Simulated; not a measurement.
**GdAg: parallel and opposed starts**

Wanted: the moments of GdAg and the energy of each order that was tried.

Calculated with an electronic-structure code; PBEsol with U = 6 eV on Gd f; plane-wave spin-polarised DFT, collinear, default PAW files, self-consistent single point.

**1. Starting point**

Symmetry: Pm-3m, No. 221, cubic system. Conventional cell: a = 3.653 Å, b = 3.653 Å, c = 3.653 Å, α = 90.00°, β = 90.00°, γ = 90.00°. Nearest to Gd lie 8 Ag at 3.16 Å. Ag has 8 Gd at 3.16 Å nearest. Farther neighbours are not listed.

**2. Start 1: ferro +**

A self-consistent run from these starting moments shows which magnetic state they lead to.

All moments start parallel, the simplest order.

Input file input.yaml:

```yaml
crystal:
  lattice:
    - [3.653, 0.0, 0.0]
    - [0.0, 3.653, 0.0]
    - [0.0, 0.0, 3.653]
  atoms:
    - { symbol: Gd, position: [0.5, 0.5, 0.5], spin: 7.0 }
    - { symbol: Ag, position: [0.0, 0.0, 0.0] }
magnetization:
  spin_polarized: true
kpoints:
  mp_grid: { grid: [12, 12, 12] }
hamiltonian:
  xc: pbesol
  hubbard:
    sites: [{ species: Gd, l: f, u_eff: 6.0 }]
    projectors: ortho-atomic
scf:
  occupations: { method: fermi_dirac, width: 0.1 }
  lower_state_search: "off"
checkpoint:
  write: ground.run
  compress: false
  write_wavefunctions: false
  write_every: 100000
```

Launch:

```console
dft run input.yaml --threads 4 --pin off --max-ram 8192MiB --backend cpu --events-out ev --progress --plain --runs-dir out
```

Numbers of over 12 decimals in the logs are rounded to 6 here.

Output:

```text
Engine: dft, aarch64-unknown-linux-gnu
Pseudopotentials: kind: paw
Pseudopotential: Gd, paw, valence charge 18, recommended cutoff 420 eV (normal), Gd.paw
Pseudopotential: Ag, paw, valence charge 19, recommended cutoff 420 eV (normal), Ag.paw
Functional definition: PBEsol
  exchange = pbesol_x
  correlation = pbesol_c
Crystal: 2 atoms, lattice volume = 48.747 Å³
Basis set: ecut = 420 eV, 949 PW (Γ)
Bands: 27, of which v1, the nominal top of the filled ones, is band 19 counted from 1 (18 counted from 0)
Symmetry: 48 space group operations
Space group: Pm-3m (ITA 221), of the structure as read, at distance tolerance 3.7e-5 Å
Magnetic group: BNS 221.92 (UNI 1594), of the structure as read, at distance tolerance 3.7e-5 Å
k-points: 84 of 1728
Non-local potential: Gd, projectors of the file, l = 0: 3, l = 1: 2, l = 2: 2, l = 3: 3
Non-local potential: Ag, projectors of the file, l = 0: 3, l = 1: 2, l = 2: 2, l = 3: 1
PAW form: soft (Blöchl's): semilocal exchange-correlation on the pseudo side does not see the compensation charge
PAW frozen core: Gd, regenerated for the run's functional, and the local potential with it (the file was generated under x = pbe(κ = 0.804, μ = 0.219515), c = pbe(β = 0.066725))
PAW frozen core: Ag, regenerated for the run's functional, and the local potential with it (the file was generated under x = pbe(κ = 0.804, μ = 0.219515), c = pbe(β = 0.066725))
PAW one-centre angular grid: Gd, 590 points (default); XC on 64 Gauss nodes
PAW one-centre angular grid: Ag, 590 points (default); XC on 64 Gauss nodes
Initial density: superposition of atomic densities (chi_scale 0.1, normalization cell)
Starting moments: Σ|m| = 7 μB on 1 of 2 sites
Initial wavefunctions: pseudopotential atomic-orbital guess
Functional: x = pbesol(κ = 0.804, μ = 0.123457), c = pbesol(β = 0.046)
SCF iter   1: F=—  HF=-16748.918302 eV  |F-HF|=—  |Δ(HF+E_count)|=         —  Δρ=2.50e-1 (↑2.01e-1 ↓2.50e-1)  dr2=4.37e0  dr2_m=2.20e1  M=8.004 μB ∫|m|=8.054 μB  β_m=1.00  ethr=3.10e-3  ⟨swp⟩=4.9  Hψ=15725  notcnv=0
preconditioner: auto → Kerker (q_TF=auto, 2.606 Å⁻¹)  [metal: Δε(μ)=0.015 eV  Ē_g=11.137 eV  σ=0.100 eV  W_gap=0.04  n_scr=18 (ndim 8)  ℏωp=27.6 eV  f_vac=0.000  D(μ)=2.11/eV (n_scr^D=18)]
spin=Collinear: Kerker preconditioning applied to the charge; magnetization (m = ρ↑ − ρ↓) channel mixes plain (no charge-response kernel on spin).
SCF iter   2: F=—  HF=-16744.624606 eV  |F-HF|=—  |Δ(HF+E_count)|=    4.29e0  Δρ=3.68e-2 (↑1.80e-2 ↓3.68e-2)  dr2=1.13e0  dr2_m=1.27e-1  M=7.731 μB ∫|m|=7.762 μB  β_m=0.30  ethr=3.10e-3  ⟨swp⟩=2.4  Hψ=9923  notcnv=0  defer=145
SCF iter   3: F=—  HF=-16747.731448 eV  |F-HF|=—  |Δ(HF+E_count)|=    3.11e0  Δρ=1.92e-2 (↑1.20e-2 ↓1.92e-2)  dr2=1.51e-1  dr2_m=7.62e-2  M=7.678 μB ∫|m|=7.698 μB  β_m=0.30  ethr=3.06e-3  ⟨swp⟩=2.1  Hψ=8636  notcnv=0  defer=113
SCF iter   4: F=—  HF=-16749.271239 eV  |F-HF|=—  |Δ(HF+E_count)|=    1.54e0  Δρ=1.06e-2 (↑1.03e-2 ↓1.06e-2)  dr2=3.39e-2  dr2_m=4.36e-2  M=7.647 μB ∫|m|=7.664 μB  β_m=0.30  ethr=4.07e-4  ⟨swp⟩=2.5  Hψ=10438  notcnv=0
SCF iter   5: F=—  HF=-16749.985851 eV  |F-HF|=—  |Δ(HF+E_count)|=   7.15e-1  Δρ=9.04e-3 (↑9.04e-3 ↓6.13e-3)  dr2=8.67e-3  dr2_m=2.44e-2  M=7.626 μB ∫|m|=7.640 μB  β_m=0.30  ethr=9.16e-5  ⟨swp⟩=2.5  Hψ=8259  notcnv=0
SCF iter   6: F=—  HF=-16750.327104 eV  |F-HF|=—  |Δ(HF+E_count)|=   3.41e-1  Δρ=6.25e-3 (↑6.25e-3 ↓4.44e-3)  dr2=3.01e-3  dr2_m=1.22e-2  M=7.605 μB ∫|m|=7.619 μB  β_m=0.30  ethr=2.34e-5  ⟨swp⟩=2.0  Hψ=8238  notcnv=0
Mixer restart at iter 6: flushing history
spin-set hold released at iteration 6 (site moments contracting): the magnetisation degrees of freedom join the quasi-Newton model from the next iteration; the mixer history was flushed
SCF iter   7: F=—  HF=-16750.494438 eV  |F-HF|=—  |Δ(HF+E_count)|=   1.67e-1  Δρ=4.22e-3 (↑4.22e-3 ↓2.86e-3)  dr2=1.81e-3  dr2_m=5.27e-3  M=7.583 μB ∫|m|=7.596 μB  β_m=0.64  ethr=8.15e-6  ⟨swp⟩=2.0  Hψ=7815  notcnv=0
SCF iter   8: F=—  HF=-16750.660601 eV  |F-HF|=—  |Δ(HF+E_count)|=   1.66e-1  Δρ=8.40e-4 (↑8.40e-4 ↓7.65e-4)  dr2=5.15e-4  dr2_m=2.13e-4  M=7.518 μB ∫|m|=7.529 μB  β_m=0.82  ethr=4.89e-6  ⟨swp⟩=2.5  Hψ=8399  notcnv=0
SCF iter   9: F=—  HF=-16750.660854 eV  |F-HF|=—  |Δ(HF+E_count)|=   2.53e-4  Δρ=3.92e-4 (↑3.92e-4 ↓2.90e-4)  dr2=2.17e-4  dr2_m=2.80e-5  M=7.506 μB ∫|m|=7.516 μB  β_m=0.91  ethr=1.39e-6  ⟨swp⟩=2.3  Hψ=5991  notcnv=0
SCF iter  10: F=—  HF=-16750.660884 eV  |F-HF|=—  |Δ(HF+E_count)|=   3.07e-5  Δρ=1.82e-4 (↑1.68e-4 ↓1.82e-4)  dr2=4.88e-5  dr2_m=9.64e-7  M=7.498 μB ∫|m|=7.507 μB  β_m=0.86  ethr=5.86e-7  ⟨swp⟩=2.4  Hψ=6675  notcnv=0
SCF iter  11: F=—  HF=-16750.660873 eV  |F-HF|=—  |Δ(HF+E_count)|=   1.17e-5  Δρ=5.47e-5 (↑5.47e-5 ↓4.88e-5)  dr2=6.30e-6  dr2_m=2.41e-7  M=7.496 μB ∫|m|=7.505 μB  β_m=0.93  ethr=1.32e-7  ⟨swp⟩=2.0  Hψ=7511  notcnv=0
SCF iter  12: F=—  HF=-16750.660872 eV  |F-HF|=—  |Δ(HF+E_count)|=   6.42e-7  Δρ=1.66e-5 (↑1.66e-5 ↓1.12e-5)  dr2=2.31e-7  dr2_m=3.32e-8  M=7.496 μB ∫|m|=7.505 μB  β_m=0.91  ethr=1.70e-8  ⟨swp⟩=2.0  Hψ=6964  notcnv=0
SCF iter  13: F=—  HF=-16750.660872 eV  |F-HF|=—  |Δ(HF+E_count)|=   1.29e-8  Δρ=7.14e-6 (↑7.14e-6 ↓4.84e-6)  dr2=1.84e-8  dr2_m=9.82e-9  M=7.496 μB ∫|m|=7.505 μB  β_m=0.80  ethr=2.70e-10  ⟨swp⟩=3.0  Hψ=10550  notcnv=0
SCF iter  14: F=-16750.660872 eV  HF=-16750.660872 eV  |F-HF|=4.95e-9  |Δ(HF+E_count)|=   2.44e-9  Δρ=3.06e-6 (↑3.06e-6 ↓2.41e-6)  dr2=2.90e-9  dr2_m=2.15e-9  M=7.496 μB ∫|m|=7.505 μB  ethr=4.98e-11  ⟨swp⟩=3.0  Hψ=9294  notcnv=0
SCF 1 converged in 14 iterations: F = -16750.660872 eV  dr2 = 2.90e-9
  greatest PAW one-centre occupation: 1.001 electrons in one spin orbital (limit 2), on the Ag atom at site 1 (counted from 0), in its partial waves of l = 0
SCF converged after 14 iterations
Magnetization: 7.4962 μB (22.2481 up, 14.7519 down)
Absolute magnetization: 7.5096 μB (∫|ρ↑−ρ↓|, with the PAW one-centre terms)
Spin contamination: 0.0106 ħ² per cell (⟨S²⟩ above its minimum at these occupations)
Per-site moments (μB) at R_I (Å): [(7.219002, 1.304981), (0.029161, 1.304981)]
Free energy (F): -16750.660872 eV
Harris-Foulkes:  -16750.660872 eV  (|F-HF|=4.95e-9)
Internal energy: -16750.597559 eV  (E = F + TS)
E sigma→0 (E₀):  -16750.629215 eV
Entropy (-TS):   -0.063313 eV (-31.657 meV/atom)
Fermi energy:    14.498279 eV
--- Per-component energies (eV) ---
  E_band       = -318.352826
  E_kinetic    = 931.804457
  E_local      = -4494.668867  (includes V_loc(G=0)·N_el)
  E_nonlocal   = 368.552121
  E_hartree    = 1949.085609
  E_xc         = -416.341362
  E_vxc        = -488.030062  (∫ρ·V_xc dr)
  E_hubbard    = 0.066427  (on-site DFT+U / exact-exchange correction)
  E_vhub       = -20.894086  (the Hubbard potential's part of the band-sum identity)
  E_paw        = -10178.368205  (= ΣΔE_a)
  E_vpaw       = -513.287343  (= ΣTr[D̂ρ^β])
  E_aug_tail   = 0.000283  (compensation charges beyond the density's cutoff)
  E_ewald      = -4911.711932
  E_core_change = 0.983910  (= ΣΔE_core)
  E_smearing   = -0.063313  (= −TS)
  E_closure    = -0.000000  (closes the sum)
  Σ components = -16750.660872   (vs F -16750.660872, Δ=0.00e0)
Occupation matrices written to <dir>
```

It took 5.4 s on 4 threads of Arm Neoverse V1, shared host; peak memory 0.48 GiB.

The column dr2 measures how far the density is from self-consistency, as an energy; F and HF (Harris–Foulkes) agree once it is small.

Site moment by atom:

```tsv
atom	site moment (μB)
Gd1	7.22
Ag2	0.03
```

The run ends ferromagnetic, with moments up to 7.22 μB.

**3. Run 2 (antiferro q=(1/2,1/2,1/2) +−)**

Wavevectors q are in fractions of the reciprocal vectors of the first cell as typed.

Opposed moments come next; the k mesh has the same density, so that energies compare.

This order needs a doubled cell of 4 atoms.

input.yaml, the sections that differ from step 2:

```yaml
crystal:
  lattice:
    - [7.306, 0.0, 0.0]
    - [3.653, 3.653, 0.0]
    - [3.653, 0.0, 3.653]
  atoms:
    - { symbol: Gd, position: [0.75, 0.5, 0.5], spin: 7.0 }
    - { symbol: Gd, position: [0.25, 0.5, 0.5], spin: -7.0 }
    - { symbol: Ag, position: [0.0, 0.0, 0.0] }
    - { symbol: Ag, position: [0.5, 0.0, 0.0] }
kpoints:
  mp_grid: { grid: [6, 12, 12] }
output:
  write_density: true
  write_potential: true
  elf: true
  volumetric_format: npy
# magnetization, hamiltonian, scf, checkpoint: as in step 2
```

Output:

```text
[...]
Crystal: 4 atoms, lattice volume = 97.494 Å³
Basis set: ecut = 420 eV, 1917 PW (Γ)
Bands: 53, of which v1, the nominal top of the filled ones, is band 37 counted from 1 (36 counted from 0)
Symmetry: 48 space group operations
[...]
k-points: 44 of 864
[...]
Starting moments: Σ|m| = 14 μB on 2 of 4 sites
Starting magnetic order: antiferromagnet; a translation exchanges its spin sublattices: spin-degenerate at every k-point
[...]
SCF iter   1: F=—  HF=-33497.893025 eV  |F-HF|=—  |Δ(HF+E_count)|=         —  Δρ=2.27e-1 (↑2.27e-1 ↓2.27e-1)  dr2=8.87e0  dr2_m=4.40e1  M=0.000 μB ∫|m|=14.997 μB  β_m=1.00  ethr=3.10e-3  ⟨swp⟩=5.7  Hψ=7368  notcnv=0  defer=12
[...]
SCF iter  13: F=-33501.271689 eV  HF=-33501.271689 eV  |F-HF|=1.52e-9  |Δ(HF+E_count)|=   3.52e-8  Δρ=1.01e-6 (↑1.01e-6 ↓1.01e-6)  dr2=4.59e-9  dr2_m=3.89e-11  M=0.000 μB ∫|m|=14.519 μB  ethr=8.26e-11  ⟨swp⟩=3.1  Hψ=5135  notcnv=0
the search or the solves at the SCF's close seem to have found levels that the self-consistency loop had missed (the run counts 2). By its estimate they hold under 1e-12 electrons; where the run keeps them, the occupations were computed again with them
SCF 1 converged in 13 iterations: F = -33501.271689 eV  dr2 = 4.59e-9
[...]
SCF converged after 13 iterations
Magnetization: 0.0000 μB (37.0000 up, 37.0000 down)
Absolute magnetization: 14.5190 μB (∫|ρ↑−ρ↓|, with the PAW one-centre terms)
[...]
Per-site moments (μB) at R_I (Å): [(7.131438, 1.304981), (-7.131438, 1.304981), (1.8583400982622885e-16, 1.304981), (-1.8583400982622942e-16, 1.304981)]
Free energy (F): -33501.271689 eV
[...]
Internal energy: -33501.168222 eV  (E = F + TS)
E sigma→0 (E₀):  -33501.219955 eV
Entropy (-TS):   -0.103467 eV (-25.867 meV/atom)
Fermi energy:    14.568075 eV
[...]
--- Band table (eV; the first three rows and the last of 88) ---
  k-point 0 ↑: bands = [... 33 lower, 10.3611, 12.9912, 12.9912, 12.9912, 14.9777, 14.9777, 16.1844, 17.1385, ... 12 higher]
  k-point 1 ↑: bands = [... 33 lower, 10.3599, 12.8680, 13.0993, 13.0993, 14.9538, 14.9971, 16.4349, 17.1161, ... 12 higher]
  k-point 2 ↑: bands = [... 33 lower, 10.3569, 12.6278, 13.4101, 13.4101, 14.8868, 14.9745, 16.8718, 17.0215, ... 12 higher]
  k-point 43 ↓: bands = [... 33 lower, 10.8256, 10.8733, 14.8224, 14.8224, 15.2022, 15.2022, 15.8612, 16.2810, ... 12 higher]
Occupation matrices written to <dir>
```

Wall time 7 s (4 threads); peak memory 0.71 GiB; 26 s of CPU time.

Site moment by atom:

```tsv
atom	site moment (μB)
Gd1	7.13
Gd2	-7.13
Ag3	0.00
Ag4	0.00
```

The run ends antiferromagnetic, with moments up to 7.13 μB, 12.5 meV an atom above the first run in free energy.

**4. Order 3, typed as antiferro q=(0,1/2,1/2) +−**

The density is converged from the given moments; the state reached depends on that start.

This order needs a doubled cell of 4 atoms.

This run holds the same structure in another cell (a 7.306 → 3.653 Å, b 5.166 → 7.306 Å, α 60.0 → 45.0°, β 45.0 → 90.0°, γ 45.0 → 90.0°).

input.yaml, the sections that differ from step 3:

```yaml
crystal:
  lattice:
    - [3.653, 0.0, 0.0]
    - [0.0, 7.306, 0.0]
    - [0.0, 3.653, 3.653]
  atoms:
    - { symbol: Gd, position: [0.5, 0.0, 0.5], spin: 7.0 }
    - { symbol: Gd, position: [0.5, 0.5, 0.5], spin: -7.0 }
    - { symbol: Ag, position: [0.0, 0.0, 0.0] }
    - { symbol: Ag, position: [0.0, 0.5, 0.0] }
kpoints:
  mp_grid: { grid: [12, 6, 12] }
# magnetization, hamiltonian, scf, checkpoint: as in step 3
# output: removed
```

Output:

```text
[...]
Crystal: 4 atoms, lattice volume = 97.494 Å³
Basis set: ecut = 420 eV, 1901 PW (Γ)
Bands: 53, of which v1, the nominal top of the filled ones, is band 37 counted from 1 (36 counted from 0)
Symmetry: 16 space group operations
[...]
k-points: 112 of 864
[...]
Starting moments: Σ|m| = 14 μB on 2 of 4 sites
[...]
Per-site moments (μB) at R_I (Å): [(7.215588, 1.304981), (-7.215588, 1.304981), (8.336482358911369e-16, 1.304981), (-8.336482358911369e-16, 1.304981)]
Free energy (F): -33501.331322 eV
[...]
Internal energy: -33501.232200 eV  (E = F + TS)
E sigma→0 (E₀):  -33501.281761 eV
Entropy (-TS):   -0.099121 eV (-24.780 meV/atom)
Fermi energy:    14.537544 eV
[...]
Occupation matrices written to <dir>
[key lines of the parts left out:]
SCF converged after 18 iterations
Magnetization: 0.0000 μB (37.0000 up, 37.0000 down)
```

Run time: 21 s. Hardware: 4 threads; peak memory 1.1 GiB.

Site moment by atom:

```tsv
atom	site moment (μB)
Gd1	7.22
Gd2	-7.22
Ag3	0.00
Ag4	0.00
```

The run ends antiferromagnetic, with moments up to 7.22 μB, 2.39 meV an atom below the first run in free energy.

**5. Order 4, typed as antiferro q=(0,0,1/2) +−**

The cell is doubled to 4 atoms to hold this order.

This run holds the same structure in another cell (b 7.306 → 3.653 Å, c 5.166 → 7.306 Å, α 45.0 → 90.0°).

input.yaml, the sections that differ from step 4:

```yaml
crystal:
  lattice:
    - [3.653, 0.0, 0.0]
    - [0.0, 3.653, 0.0]
    - [0.0, 0.0, 7.306]
  atoms:
    - { symbol: Gd, position: [0.5, 0.5, 0.25], spin: 7.0 }
    - { symbol: Gd, position: [0.5, 0.5, 0.75], spin: -7.0 }
    - { symbol: Ag, position: [0.0, 0.0, 0.0] }
    - { symbol: Ag, position: [0.0, 0.0, 0.5] }
kpoints:
  mp_grid: { grid: [12, 12, 6] }
# magnetization, hamiltonian, scf, checkpoint: as in step 4
```

Output:

```text
[...]
Crystal: 4 atoms, lattice volume = 97.494 Å³
Basis set: ecut = 420 eV, 1921 PW (Γ)
Bands: 53, of which v1, the nominal top of the filled ones, is band 37 counted from 1 (36 counted from 0)
Symmetry: 16 space group operations
[...]
k-points: 112 of 864
[...]
Starting moments: Σ|m| = 14 μB on 2 of 4 sites
[...]
Per-site moments (μB) at R_I (Å): [(7.192975, 1.304981), (-7.192975, 1.304981), (8.837770144726571e-16, 1.304981), (-8.757081483382177e-16, 1.304981)]
Free energy (F): -33501.307117 eV
[...]
Internal energy: -33501.198565 eV  (E = F + TS)
E sigma→0 (E₀):  -33501.252841 eV
Entropy (-TS):   -0.108552 eV (-27.138 meV/atom)
Fermi energy:    14.520345 eV
[...]
Occupation matrices written to <dir>
[key lines of the parts left out:]
SCF converged after 13 iterations
Magnetization: 0.0000 μB (37.0000 up, 37.0000 down)
```

The job ended after 15 s (4 threads; peak memory 1.1 GiB; 58 s of CPU time).

The run ends antiferromagnetic, with moments up to 7.19 μB, 3.66 meV an atom above the first run in free energy.

**6. Ranking**

Lowest of the starts tried; no proof of the ground state. Ranking, by row:

```tsv
typed order	final state	order kept	energy over the lowest (meV an atom)	energy (meV a magnetic atom)	largest moment (μB)	net moment (μB a cell)	atoms
antiferro q=(0,1/2,1/2) +-	antiferromagnetic	yes	0	0	7.216	0	4
ferro +	ferromagnetic	yes	2.394	4.789	7.219	7.496	2
antiferro q=(0,0,1/2) +-	antiferromagnetic	yes	6.051	12.1	7.193	0	4
antiferro q=(1/2,1/2,1/2) +-	antiferromagnetic	yes	14.91	29.82	7.131	0	4
```

**7. Check by the couplings**

Couplings from a run on the lowest state (constrained moments), the nearest shells, then any above a tenth of the largest J:

```tsv
pair	distance (Å)	mean J (meV)	range within the shell (meV)
Gd–Gd	3.65	0.508	0.43
Gd–Gd	5.17	-0.340	0.33
Gd–Gd	6.33	1.08	0
Gd–Gd	7.31	0.473	0.064
Gd–Gd	8.17	-0.0187	0.061
Gd–Gd	8.95	-0.173	0.033
Gd–Gd	10.33	0.0442	0
```

With E = −Σ J e·e over ordered pairs, summed pair by pair out to 10.96 Å, the orders cost (meV a magnetic atom):

```tsv
typed order	self-consistent	from the couplings
antiferro q=(0,1/2,1/2) +-	0.0	0.0
ferro +	4.8	4.3
antiferro q=(0,0,1/2) +-	12.1	11.9
antiferro q=(1/2,1/2,1/2) +-	29.8	25.8
```

**8. Summary of results**

```json
{"lowest state found": "antiferromagnetic (typed antiferro q=(0,1/2,1/2) +−)", "largest site moment in that state": "7.22 μB", "net moment a cell in that state": "0 μB", "next state": "ferromagnetic, 4.79 meV a magnetic atom higher"}
```

**Reading.** Of the runs that finished, the antiferromagnetic state from the start «antiferro q=(0,1/2,1/2) +−» lies lowest, with moments up to 7.22 μB, 4.8 meV a magnetic atom below the next, a ferromagnetic state. The moments on Gd change by no more than 2 % between the orders, so they keep their size. A coupling run on the lowest state with moments reads a negative rotation (-13 meV a cell at q = (-0.50, 0.00, -0.50) of its cell, a point of a coarse mesh), so another order, collinear or not, may lie lower; for orders in the ranking the self-consistent energies outweigh this reading. The couplings rank the orders as the self-consistent runs do; the largest miss is 4.00 meV, on an order at 29.8 meV. These are free energies at a smearing of 0.1 eV; extrapolated to zero width the step to the next state is 11.7 meV a magnetic atom.

Caveats: Only free energies at a smearing of 0.1 eV are compared; with states at the Fermi level the differences shift at zero width. Only 4 distinct end states were reached, which is no proof of the ground state: further patterns and wavevectors are not in the ranking. The cell is a database entry; whether it is the phase that this substance takes at low temperature was not checked, so the results belong to this structure alone. The program's own search for lower states was off in the run that this rests on. The 4f shell is half filled, so it carries no orbital moment to first order.

[Logs and program files are shortened in this print: banners, set-up blocks, solver, clock and traceback lines can be left out without a mark of their own.]

[Logs are printed without paths, hosts, clocks, repeated set-up lines and the standing remarks that a program may print on its own settings, such as how far it seeks lower states.]

[Hosts, paths, dates, database ids (printed as entryN), source tags and the programs' standing remarks are cut or masked in the printed files.]

[Where a cell is said to come from a database of computed structures, the database is the Materials Project.]
